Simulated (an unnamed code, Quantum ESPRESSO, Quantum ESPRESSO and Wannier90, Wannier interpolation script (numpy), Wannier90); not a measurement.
# Spin Hall response of SnSb

Wanted: a Wannier model of SnSb with spin–orbit coupling and its spin Hall conductivity.

Calculated with Quantum ESPRESSO and Wannier90; PBE, plane waves, spinors with spin–orbit coupling; Wannier interpolation.

## Step 1: The starting structure

It takes space group R3m (No. 160, trigonal). Conventional cell: a = 5.091 Å, b = 5.091 Å, c = 10.127 Å, α = 90.00°, β = 90.00°, γ = 120.00°. Nearest to Sn lie 4 Sb at 2.90 to 2.98 Å. Nearest to Sb lie 4 Sn at 2.90 to 2.98 Å. Farther neighbours are not listed.

As a file:

```cif
data_structure
_symmetry_space_group_name_H-M 'P 1'
_symmetry_Int_Tables_number 1
_cell_length_a 4.4762
_cell_length_b 4.4762
_cell_length_c 4.4762
_cell_angle_alpha 69.320
_cell_angle_beta 69.320
_cell_angle_gamma 69.320
_cell_volume 75.78
loop_
_atom_site_label
_atom_site_type_symbol
_atom_site_fract_x
_atom_site_fract_y
_atom_site_fract_z
_atom_site_occupancy
Sn1 Sn 0.35674 0.35674 0.35674 1
Sb2 Sb 0.64326 0.64326 0.64326 1
```

The cell is taken from the Materials Project. The cell comes from a database of computed structures and need not be a phase that has been made.

## Step 2: The state with spin–orbit coupling

Without spin–orbit coupling the spin Hall conductivity of a non-magnetic crystal vanishes, so the run uses two-component states. It also sets the energy scale for the windows of the Wannier step.

scf.in

```
&control
  calculation = 'scf', prefix = 'w', outdir = './tmp', pseudo_dir = './pseudo'
/
&system
  ibrav = 0, nat = 2, ntyp = 2
  ecutwfc = 68
  occupations = 'smearing', smearing = 'fd', degauss = 0.003675
  nbnd = 39
  noncolin = .true., lspinorb = .true.
/
&electrons
  conv_thr = 1e-09, mixing_beta = 0.4, mixing_mode = 'plain', electron_maxstep = 100
/
CELL_PARAMETERS angstrom
 2.54560564 1.46970610 3.37576557
 -2.54560564 1.46970610 3.37576557
 0.00000000 -2.93941221 3.37576557
ATOMIC_SPECIES
 Sn 1.0 Sn.upf
 Sb 1.0 Sb.upf
ATOMIC_POSITIONS crystal
 Sn 0.35674000 0.35674000 0.35674000
 Sb 0.64326000 0.64326000 0.64326000
K_POINTS automatic
 5 5 5 0 0 0
```

The run is started by

```console
$ OMP_NUM_THREADS=1 mpirun -n 2 pw.x -nk 2 -in scf.in > scf.out
```

What it wrote:

```text
[excerpt: banner, timings and solver notes left out]
Program PWSCF v.7.5 starts
     bravais-lattice index     =            0
     lattice parameter (alat)  =       8.4587  a.u.
     unit-cell volume          =     511.3777 (a.u.)^3
     number of atoms/cell      =            2
     number of atomic types    =            2
     number of electrons       =        29.00
     number of Kohn-Sham states=           39
     kinetic-energy cutoff     =      68.0000  Ry
     charge density cutoff     =     272.0000  Ry
     scf convergence threshold =      1.0E-09
     mixing beta               =       0.4000
     number of iterations used =            8  plain     mixing
     Exchange-correlation= PBE
                           (   1   4   3   4   0   0   0)
     Non magnetic calculation with spin-orbit
     celldm(1)=   8.458701  celldm(2)=   0.000000  celldm(3)=   0.000000
     celldm(4)=   0.000000  celldm(5)=   0.000000  celldm(6)=   0.000000
     crystal axes: (cart. coord. in units of alat)
               a(1) = (   0.568704   0.328341   0.754167 )
               a(2) = (  -0.568704   0.328341   0.754167 )
               a(3) = (   0.000000  -0.656683   0.754167 )
     reciprocal axes: (cart. coord. in units 2 pi/alat)
               b(1) = (  0.879192  0.507602  0.441989 )
               b(2) = ( -0.879192  0.507602  0.441989 )
               b(3) = (  0.000000 -1.015203  0.441989 )
     PseudoPot. # 1 for Sn read from file:
     ./pseudo/Sn.upf
     Pseudo is Norm-conserving + core correction, Zval = 14.0
     Generated using ONCVPSP code by D. R. Hamann
     PseudoPot. # 2 for Sb read from file:
     ./pseudo/Sb.upf
     Pseudo is Norm-conserving + core correction, Zval = 15.0
     Generated using ONCVPSP code by D. R. Hamann
     atomic species   valence    mass     pseudopotential
     Sn               14.00     1.00000     Sn( 1.00)
     Sb               15.00     1.00000     Sb( 1.00)
      6 Sym. Ops. (no inversion) found
   Cartesian axes
     site n.     atom                  positions (alat units)
         1        Sn     tau(   1) = (  -0.0000000  -0.0000000   0.8071245  )
         2        Sb     tau(   2) = (   0.0000000  -0.0000000   1.4553761  )
     number of k points=    19  Fermi-Dirac smearing, width (Ry)=  0.0037
                       cart. coord. in units 2pi/alat
        k(    1) = (   0.0000000   0.0000000   0.0000000), wk =   0.0080000
        k(    2) = (   0.0000000  -0.2030407   0.0883978), wk =   0.0480000
[... cut ...]
   -21.2565 -21.2564 -15.0304 -15.0262 -15.0090 -15.0057 -14.0010 -13.9948
   -13.9751 -13.9715 -13.9705 -13.9681  -2.3329  -2.3216   0.0559   0.1018
     3.6281   3.7270   4.6067   4.6623   7.8513   7.9640   9.7927   9.9485
    10.2744  10.4048  11.7268  11.7593  13.1754  13.3112  14.1316
          k = 0.5275 0.3046-0.2652 (  4828 PWs)   bands (ev):
   -22.5316 -22.5316 -22.4969 -22.4969 -21.2998 -21.2998 -21.2652 -21.2652
   -21.2558 -21.2558 -15.0284 -15.0284 -15.0091 -15.0060 -13.9989 -13.9979
   -13.9754 -13.9722 -13.9689 -13.9684  -1.9430  -1.9281  -0.2001  -0.1605
     3.8729   3.9583   4.0917   4.1111   6.5295   6.5594   9.8950  10.1396
    10.5402  10.7602  11.7885  11.7905  14.0316  14.1323  15.1632
          k =-0.0000-0.0000 0.5304 (  4864 PWs)   bands (ev):
   -22.5321 -22.5321 -22.4973 -22.4973 -21.3001 -21.3001 -21.2652 -21.2651
   -21.2563 -21.2563 -15.0296 -15.0288 -15.0087 -15.0087 -13.9995 -13.9995
   -13.9761 -13.9761 -13.9687 -13.9678  -2.4519  -2.4519   1.1095   1.1095
     4.5411   4.5411   4.7136   4.7136   4.9719   4.9730   8.9164   8.9164
     9.1606   9.1617  11.3355  11.3355  13.3109  13.3109  14.8737
          k =-0.0000 0.8122 0.1768 (  4868 PWs)   bands (ev):
   -22.5321 -22.5321 -22.4975 -22.4974 -21.3001 -21.3001 -21.2653 -21.2653
   -21.2564 -21.2563 -15.0290 -15.0287 -15.0097 -15.0071 -13.9992 -13.9988
   -13.9769 -13.9744 -13.9681 -13.9680  -2.0712  -2.0616   0.3615   0.4042
     3.5705   3.6688   4.4895   4.5107   6.0929   6.1452   8.9552   8.9667
     9.7316   9.7322  11.8461  11.8486  14.2065  14.2479  14.6986
     the Fermi energy is     7.2652 ev
!    total energy              =    -339.36819667 Ry
     estimated scf accuracy    <          1.5E-10 Ry
     smearing contrib. (-TS)   =      -0.00084224 Ry
     internal energy E=F+TS    =    -339.36735444 Ry
     The total energy is F=E-TS. E is the sum of the following terms:
     one-electron contribution =    -167.51594454 Ry
     hartree contribution      =      97.64094257 Ry
     xc contribution           =     -89.41344754 Ry
     ewald contribution        =    -180.07890493 Ry
     convergence has been achieved in   9 iterations
     XML data file, charge density, pseudopotentials, collected wavefunctions
     Called by init_run:
     Called by electrons:
     Called by c_bands:
     Called by *egterg:
     Called by h_psi:
                                        0.00s GPU  (     473 calls)
     General routines
     Parallel routines
=------------------------------------------------------------------------------=
   JOB DONE.
=------------------------------------------------------------------------------=
=------------------------------------------------------------------------------=
   JOB DONE.
=------------------------------------------------------------------------------=
```

It took 51 s on 2 MPI ranks of Arm Neoverse V2, shared host; 1.7 min of CPU time.

Read from the output:

* Fermi energy: 7.265 eV

The run, held to time reversal, converged; its Fermi energy lies at 7.27 eV on this program's zero.

## Step 3: Reference path

A path that lies mostly off the mesh serves as the test of the interpolation.

bands.in

```
&control
  calculation = 'bands', prefix = 'w', outdir = './tmp', pseudo_dir = './pseudo', verbosity = 'low'
/
&system
  ibrav = 0, nat = 2, ntyp = 2
  ecutwfc = 68
  occupations = 'smearing', smearing = 'fd', degauss = 0.003675
  nbnd = 39
  noncolin = .true., lspinorb = .true.
/
&electrons
  conv_thr = 1e-09, mixing_beta = 0.4, mixing_mode = 'plain', electron_maxstep = 100, diago_full_acc = .true.
/
CELL_PARAMETERS angstrom
 2.54560564 1.46970610 3.37576557
 -2.54560564 1.46970610 3.37576557
 0.00000000 -2.93941221 3.37576557
ATOMIC_SPECIES
 Sn 1.0 Sn.upf
 Sb 1.0 Sb.upf
ATOMIC_POSITIONS crystal
 Sn 0.35674000 0.35674000 0.35674000
 Sb 0.64326000 0.64326000 0.64326000
K_POINTS crystal_b
6
 0.00000000 0.00000000 0.00000000 10
 0.50000000 0.50000000 0.50000000 10
 0.70696881 0.29303119 0.50000000 10
 0.50000000 -0.29303119 0.29303119 10
 0.50000000 -0.00000000 -0.00000000 10
 0.00000000 0.00000000 0.00000000 10
```

The run is started by

```console
$ OMP_NUM_THREADS=1 mpirun -n 2 pw.x -nk 2 -in bands.in > bands.out
```

What it wrote:

```text
[excerpt: banner, timings and solver notes left out]
[banner, memory and clock lines left out]
     bravais-lattice index     =            0
     lattice parameter (alat)  =       8.4587  a.u.
     unit-cell volume          =     511.3777 (a.u.)^3
     number of atoms/cell      =            2
     number of atomic types    =            2
     number of electrons       =        29.00
     number of Kohn-Sham states=           39
     kinetic-energy cutoff     =      68.0000  Ry
     charge density cutoff     =     272.0000  Ry
     Exchange-correlation= PBE
[...]
8.7675   8.7722   9.7747   9.8132  12.3156  12.3168  14.1585
          k = 0.0000 0.0000 0.0000 (  4835 PWs)   bands (ev):
   -22.5322 -22.5322 -22.4980 -22.4980 -21.3001 -21.3001 -21.2665 -21.2665
   -21.2572 -21.2572 -15.0301 -15.0301 -15.0076 -15.0076 -14.0001 -14.0001
   -13.9738 -13.9738 -13.9706 -13.9706  -3.8648  -3.8648   3.6817   3.6817
     5.5047   5.5047   6.0267   6.0267   6.9389   6.9389   8.3474   8.3474
     8.6998   8.6998   9.8030   9.8030  12.2436  12.2436  14.3980
     XML data file, pseudopotentials, collected wavefunctions
                                        0.00s GPU  (    1626 calls)
                                        0.00s GPU  (    1626 calls)
```

Elapsed: 1.9 min, on 2 MPI ranks; 3.7 min of CPU time.

## Step 4: Non-self-consistent run

This interface needs every point of a uniform mesh, without symmetry, and many empty states for the outer window.

nscf.in

```
&control
  calculation = 'nscf', prefix = 'w', outdir = './tmp', pseudo_dir = './pseudo', verbosity = 'low'
/
&system
  ibrav = 0, nat = 2, ntyp = 2
  ecutwfc = 68
  occupations = 'smearing', smearing = 'fd', degauss = 0.003675
  nbnd = 46
  noncolin = .true., lspinorb = .true.
  nosym = .true., noinv = .true.
/
&electrons
  conv_thr = 1e-09, mixing_beta = 0.4, mixing_mode = 'plain', electron_maxstep = 100, diago_full_acc = .true.
/
CELL_PARAMETERS angstrom
 2.54560564 1.46970610 3.37576557
 -2.54560564 1.46970610 3.37576557
 0.00000000 -2.93941221 3.37576557
ATOMIC_SPECIES
 Sn 1.0 Sn.upf
 Sb 1.0 Sb.upf
ATOMIC_POSITIONS crystal
 Sn 0.35674000 0.35674000 0.35674000
 Sb 0.64326000 0.64326000 0.64326000
K_POINTS crystal
64
 0.0000000000 0.0000000000 0.0000000000 0.01562500
 0.0000000000 0.0000000000 0.2500000000 0.01562500
 0.0000000000 0.0000000000 0.5000000000 0.01562500
 ... (the rest of the uniform mesh)
```

The run is started by

```console
$ OMP_NUM_THREADS=1 mpirun -n 2 pw.x -nk 2 -in nscf.in > nscf.out
```

What it wrote:

```text
[excerpt: banner, timings and solver notes left out]
[banner, memory and clock lines left out]
     bravais-lattice index     =            0
     lattice parameter (alat)  =       8.4587  a.u.
     unit-cell volume          =     511.3777 (a.u.)^3
     number of atoms/cell      =            2
     number of atomic types    =            2
     number of electrons       =        29.00
     number of Kohn-Sham states=           46
     kinetic-energy cutoff     =      68.0000  Ry
     charge density cutoff     =     272.0000  Ry
[...]
-21.2569 -21.2569 -15.0303 -15.0289 -15.0082 -15.0082 -13.9996 -13.9996
   -13.9737 -13.9737 -13.9715 -13.9700  -3.2323  -3.2323   2.3540   2.3540
     4.8928   4.8928   5.3243   5.3264   5.6341   5.6341   9.0480   9.0480
     9.3517   9.3538  10.3189  10.3189  12.8072  12.8072  13.2803  13.2803
    13.3242  13.3246  17.1349  17.1349  19.3429  19.3429
     the Fermi energy is     7.0480 ev
     (compare with:     7.2652 eV, computed in scf)
     XML data file, pseudopotentials, collected wavefunctions
                                        0.00s GPU  (    2122 calls)
                                        0.00s GPU  (    2122 calls)
```

Wall time 3.3 min (2 MPI ranks).

## Step 5: Overlaps, projections and spin matrices

Overlaps between neighbouring points give spreads and the position operator; the spin matrices serve the spin current.

pw2wan.in

```
&inputpp
  outdir = './tmp', prefix = 'w', seedname = 'w'
  write_mmn = .true., write_amn = .true., write_spn = .true., spn_formatted = .true.
/
```

The run is started by

```console
$ OMP_NUM_THREADS=1 mpirun -n 2 pw2wannier90.x -in pw2wan.in > pw2wannier90.out
```

What it wrote:

```text
[excerpt: banner, timings and solver notes left out]
[banner, memory and clock lines left out]
     Reading nscf_save data
     ./tmp/w.save/
     IMPORTANT: XC functional enforced from input :
     Exchange-correlation= PBE
                           (   1   4   3   4   0   0   0)
     Any further DFT definition will be discarded
     Please, verify this is what you really want
     Reading collected, re-writing distributed wavefunctions
      Spin CASE ( non-collinear )
  Wannier mode is: standalone
  -----------------
  *** Reading nnkp
  -----------------
[...]
-0.000000   -0.000000    0.807124  1  1  1    1.000000
[... cut ...]
  *** Compute  A projections
  Number of local k points =       64
  AMN calculated
  ---------------
  *** Compute  M
  ---------------
  Number of local k points =       64
  MMN calculated
  ------------------
  *** Compute  Spin
  ------------------
  Number of local k points =       64
  SPIN calculated
  *** Orbital terms are not computed
  *** SHC terms are not computed
  ----------------
  *** Write bands
  ----------------
  *** Plot info is not printed
  *** Parity info is not printed
  ------------
  *** Stop pp
  ------------
     Internal routines:
     Internal routines:
```

The job ended after 32 s (2 MPI ranks).

## Step 6: Wannier90

The subspace is chosen for smoothness across the zone with the frozen states kept; with no localisation steps the functions are the projections of the trial orbitals on that subspace.

w.win

```
num_wann = 16
num_bands = 26
exclude_bands = 1-20
dis_win_max = 15.18
dis_froz_max = 9.7
dis_num_iter = 40
dis_conv_tol = 1e-7
dis_mix_ratio = 0.8
num_iter = 0
conv_tol = 1e-6
conv_window = 4
num_print_cycles = 50
guiding_centres = true
spinors = true
spn_formatted = true
write_u_matrices = true
begin projections
f=0.356740,0.356740,0.356740:s;p
f=0.643260,0.643260,0.643260:s;p
end projections
begin unit_cell_cart
ang
 2.54560564 1.46970610 3.37576557
 -2.54560564 1.46970610 3.37576557
 0.00000000 -2.93941221 3.37576557
end unit_cell_cart
begin atoms_frac
Sn 0.35674000 0.35674000 0.35674000
Sb 0.64326000 0.64326000 0.64326000
end atoms_frac
mp_grid = 4 4 4
begin kpoints
 0.0000000000 0.0000000000 0.0000000000
 0.0000000000 0.0000000000 0.2500000000
 0.0000000000 0.0000000000 0.5000000000
 ... (the rest of the uniform mesh)
end kpoints
```

The run is started by

```console
$ OMP_NUM_THREADS=1 mpirun -n 2 wannier90.x w > wannier90.out
```

What it wrote:

```text
[excerpt: banners, tables of k-points and intermediate centres left out]
                                    SYSTEM
                                    ------
                              Lattice Vectors (Ang)
                    a_1     2.545606   1.469706   3.375766
                    a_2    -2.545606   1.469706   3.375766
                    a_3     0.000000  -2.939412   3.375766
                   Unit Cell Volume:      75.77835  (Ang^3)
                        Reciprocal-Space Vectors (Ang^-1)
                    b_1     1.234124   0.712522   0.620421
                    b_2    -1.234124   0.712522   0.620421
                    b_3     0.000000  -1.425043   0.620421
 *----------------------------------------------------------------------------*
 |   Site       Fractional Coordinate          Cartesian Coordinate (Ang)     |
 +----------------------------------------------------------------------------+
 | sn   1   0.35674   0.35674   0.35674   |   -0.00000  -0.00000   3.61281    |
 | sb   1   0.64326   0.64326   0.64326   |    0.00000  -0.00000   6.51448    |
 *----------------------------------------------------------------------------*
                                ------------
                                K-POINT GRID
                                ------------
             Grid size =  4 x  4 x  4      Total points =   64
 *---------------------------------- MAIN ------------------------------------*
 |  Number of Wannier Functions               :                16             |
 |  Number of Objective Wannier Functions     :                16             |
 |  Number of input Bloch states              :                26             |
[... cut ...]
                   ------------------------------------------
 +---------------------------------------------------------------------+<-- DIS
 |  Iter     Omega_I(i-1)      Omega_I(i)      Delta (frac.)    Time   |<-- DIS
 +---------------------------------------------------------------------+<-- DIS
[... further iterations ...]
             <<<      Delta < 1.000E-07  over  3 iterations     >>>
             <<< Disentanglement convergence criteria satisfied >>>
        Final Omega_I    30.21779994 (Ang^2)
 +----------------------------------------------------------------------------+
 Writing checkpoint file w.chk... done
 *------------------------------- WANNIERISE ---------------------------------*
[... further iterations ...]
 | Iter  Delta Spread     RMS Gradient      Spread (Ang^2)  |<-- CONV
 +--------------------------------------------------------------------+<-- CONV
 Initial State
      0     0.443E+02     0.0000000000       44.2987053526  <-- CONV
 Final State
  WF centre and spread    1  (  0.000000,  0.000000,  3.623080 )     1.89298051
  WF centre and spread    2  (  0.000000, -0.000000,  3.623080 )     1.89298051
  WF centre and spread    3  ( -0.000000,  0.000000,  3.283775 )     3.45168203
  WF centre and spread    4  (  0.000000,  0.000000,  3.283775 )     3.45168203
  WF centre and spread    5  ( -0.000000,  0.164679,  3.699629 )     3.28782856
  WF centre and spread    6  ( -0.000000,  0.164679,  3.699629 )     3.28782856
  WF centre and spread    7  ( -0.000000, -0.170819,  3.699623 )     3.28786829
  WF centre and spread    8  (  0.000000, -0.170819,  3.699623 )     3.28786829
  WF centre and spread    9  (  0.000000, -0.000000,  6.508403 )     1.63750546
  WF centre and spread   10  ( -0.000000,  0.000000,  6.508403 )     1.63750546
  WF centre and spread   11  ( -0.000000, -0.000000,  6.791173 )     2.95178003
  WF centre and spread   12  ( -0.000000, -0.000000,  6.791173 )     2.95178003
  WF centre and spread   13  (  0.000000, -0.134211,  6.440803 )     2.81980647
  WF centre and spread   14  ( -0.000000, -0.134211,  6.440803 )     2.81980647
  WF centre and spread   15  ( -0.000000,  0.138863,  6.440794 )     2.81990133
  WF centre and spread   16  ( -0.000000,  0.138863,  6.440794 )     2.81990133
  Sum of centres and spreads ( -0.000000, -0.002978, 80.974556 )    44.29870535
         Spreads (Ang^2)       Omega I      =    30.217799939
        ================       Omega D      =     0.264602707
                               Omega OD     =    13.816302707
    Final Spread (Ang^2)       Omega Total  =    44.298705353
 Writing checkpoint file w.chk... done
 *---------------------------------------------------------------------------*
 |                               PLOTTING                                    |
 *---------------------------------------------------------------------------*
 All done: wannier90 exiting
```

Read from the output:

```
gauge-invariant spread : 30.22 Å²
diagonal spread        : 0.2646 Å²
off-diagonal spread    : 13.82 Å²
total spread           : 44.30 Å²
```

(Part 1 of 2 ends here.)

[Logs and program files are shortened in this print: banners, set-up blocks, solver, clock and traceback lines can be left out without a mark of their own.]

[Logs are printed without paths, hosts, clocks, repeated set-up lines and the standing remarks that a program may print on its own settings, such as how far it seeks lower states.]

[Hosts, paths, dates, database ids (printed as entryN), source tags and the programs' standing remarks are cut or masked in the printed files.]

[Where a cell is said to come from a database of computed structures, the database is the Materials Project.]

[Lattice constants of own cells that a recipe calls measured were typed without a cited source.]
